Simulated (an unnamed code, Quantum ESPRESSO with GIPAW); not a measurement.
# 39K assignment in K4Br2O

The values are calculated: DFT, PBE, plane-wave PAW (pslibrary 1.0.0 recipes), scalar-relativistic, GIPAW shieldings (Quantum ESPRESSO with GIPAW, a patched development version); field gradients by the unnamed code. Shieldings are without the macroscopic shape term, which is common to all sites.

```xyz
7
Lattice="-2.5725 2.5725 8.2635 2.5725 -2.5725 8.2635 2.5725 2.5725 -8.2635" Properties=species:S:1:pos:R:3 pbc="T T T"
Br    0.0000    0.0000   10.6781
Br    0.0000    0.0000    5.8489
K     0.0000    0.0000   13.9604
K     0.0000    0.0000    2.5666
K     2.5725    0.0000    0.0000
K     0.0000    2.5725    0.0000
O     0.0000    0.0000    0.0000
```

The cell is an entry of the Crystallography Open Database; it need not be the form that is stable at ambient conditions.

The K sites:

```tsv
site	atom no.	atoms in cell	site symmetry	surroundings	bonds (Å)
K(1)	3	2	4mm	KOBr5	2.57 to 3.64
K(2)	5	2	mmm	KO2Br4	2.57 to 3.53
```

The lines, in order of position:

```tsv
line	σ_iso (ppm)	relative area	span (ppm)	skew	|C_Q| (MHz)	η_Q
A	1153.0	1	126.4	1.00	7.00	0.00
B	1082.7	1	205.8	0.98	12.75	0.06
```

Simulated spectrum: 39K static powder, 23.5 T (46.7 MHz), central transition to second order, lines broadened by 206 ppm; the axis counts ppm from the isotropic position of the most shielded site, as −Δσ; rigid lattice, with dipolar and J couplings and satellite transitions left out.

offset (ppm), intensity and a bar:
```
     5009       0.00 
     4612       0.00 
     4214       0.00 
     3817       0.07 ##
     3481       0.29 #########
     3451       0.28 #########
     3054       0.15 #####
     2656       0.12 ####
     2290       0.10 ###
     1893       0.09 ###
     1495       0.09 ###
     1129       0.50 ###############
     1037       0.72 #####################
      732       0.43 #############
      334       0.33 ##########
      -63       0.34 ##########
     -429       0.39 ############
     -827       0.42 #############
    -1224       0.48 ##############
    -1590       0.64 ###################
    -1835       1.00 ##############################
    -1988       0.42 #############
    -2385       0.11 ###
    -2751       0.10 ###
    -3148       0.10 ###
    -3546       0.11 ###
    -3943       0.12 ####
    -4309       0.13 ####
    -4707       0.14 ####
    -5104       0.16 #####
    -5470       0.21 ######
    -5806       0.31 #########
    -5868       0.29 #########
    -6265       0.20 ######
    -6631       0.04 #
    -7029       0.00 
    -7426       0.00 
    -7792       0.00
```

Most prominent maxima (ppm: height): 3481: 0.29, 1037: 0.72, -1835: 1.00, -5806: 0.31.

Assign each line to a crystallographic site.

A: A is K(1) (KOBr5); B is K(2) (KO2Br4). K(1) lies on an axis of order three or more, which demands η_Q = 0 and an axial or isotropic tensor.

Measured cost of this study's runs, whether or not they are used above (PBE, K4Br2O, 7 atoms), on shared hosts:

| program | run | k-mesh | cutoff | hardware | wall time |
| --- | --- | --- | --- | --- | --- |
| unnamed code | SCF and fields at the nuclei | 5×5×5 | 420 eV | 4 threads of Arm Neoverse V2 | 2.6 s |

Each time is that of one step. Some steps read the files of earlier runs, which need not all be listed here.

[Banner, clock, file and message-heading lines were taken out of the pw.x and gipaw.x logs.]

[Logs are printed without paths, hosts, clocks, repeated set-up lines and the standing remarks that a program may print on its own settings, such as how far it seeks lower states.]

[Hosts, paths, dates, database ids (printed as entryN), source tags and the programs' standing remarks are cut or masked in the printed files.]

[This study's Quantum ESPRESSO runs used a patched development version (8.0dev).]
